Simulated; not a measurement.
Related calculations, starting from KSrYWO6 (F-43m).

```xyz
10
Lattice="0.0000 4.1935 4.1935 4.1935 0.0000 4.1935 4.1935 4.1935 0.0000" Properties=species:S:1:pos:R:3 pbc="T T T"
K     2.0967    2.0967    2.0967
Sr    6.2902    6.2902    6.2902
Y     4.1935    4.1935    4.1935
W     0.0000    0.0000    0.0000
O     1.9521    4.1935    4.1935
O     6.4348    4.1935    4.1935
O     4.1935    4.1935    6.4348
O     4.1935    4.1935    1.9521
O     4.1935    1.9521    4.1935
O     4.1935    6.4348    4.1935
```

The cell and positions are those that the Materials Project relaxed with its own functionals (PBE, PBE+U or r2SCAN), kept fixed. Spin-orbit coupling is left out unless a run names it.

Gaps on one mesh (4×4×4 mesh, 615 empty bands, screening to 150 eV, PAW set soft_1 files) as the start is changed. Program: an electronic-structure code.

```
                                  run  exact-exchange fraction  start gap (eV)  G0W0 gap (eV)
                                  PBE                        0           2.462          3.776
 PBE with 5 % screened exact exchange                     0.05           2.714          3.889
PBE with 10 % screened exact exchange                      0.1           2.973          3.999
PBE with 60 % screened exact exchange                      0.6           5.920          4.936
PBE with 75 % screened exact exchange                     0.75           6.920          5.168
```

Question: Fit the last column against the exact-exchange fraction by a straight line and predict the withheld run, PBE with 40 % screened exact exchange (exact-exchange fraction = 0.4). How good is the prediction?

Least squares: the means are x = 0.3 and y = 4.353 eV; Σ(x − x̄)(y − ȳ) = 0.9015 and Σ(x − x̄)² = 0.485, so the slope is 1.859.

G0W0: 3.796 +1.8587 x eV, with an r.m.s. residual of 0.019 eV. It predicts 4.539 eV; the run gave 4.593 eV, a miss of +0.054 eV, 4 % of the range of the series. The prediction is good.

The start's gap rises by 5.93 eV per unit and the G0W0 gap by 1.86 eV, 31 % of it: G0W0 removes part of the dependence on its start, not all.

Limits: not at the basis limit; no spin-orbit coupling.

Wall times in the study that this comes from, which may hold more runs than are used here (G0W0, KSrYWO6, 10 atoms, k-mesh 4×4×4, cutoff 420 eV, 615 empty bands, screening cutoff 150 eV, contour deformation), all on 1 × NVIDIA H100 80GB HBM3 (shared by up to 6 runs) with 2 threads of AMD EPYC 7R13 (Zen 3), shared host:

| level | runs | wall time |
| --- | --- | --- |
| PBE | 1 | 36 s |
| PBE-type hybrid | 5 | 80 s to 2.7 min each |

[Paths, hosts, dates, memory and timing lines, banners, echoed tables and standing remarks are left out of the program output.]

[Logs are printed without paths, hosts, clocks, repeated set-up lines and the standing remarks that a program may print on its own settings, such as how far it seeks lower states.]

[Runs of the session that timed out or met a known fault of the program may be left out.]

[Cells called generated may have been cut or substituted from an entry of the Crystallography Open Database or the Materials Project.]

[Hosts, paths, dates, database ids (printed as entryN), source tags and the programs' standing remarks are cut or masked in the printed files.]
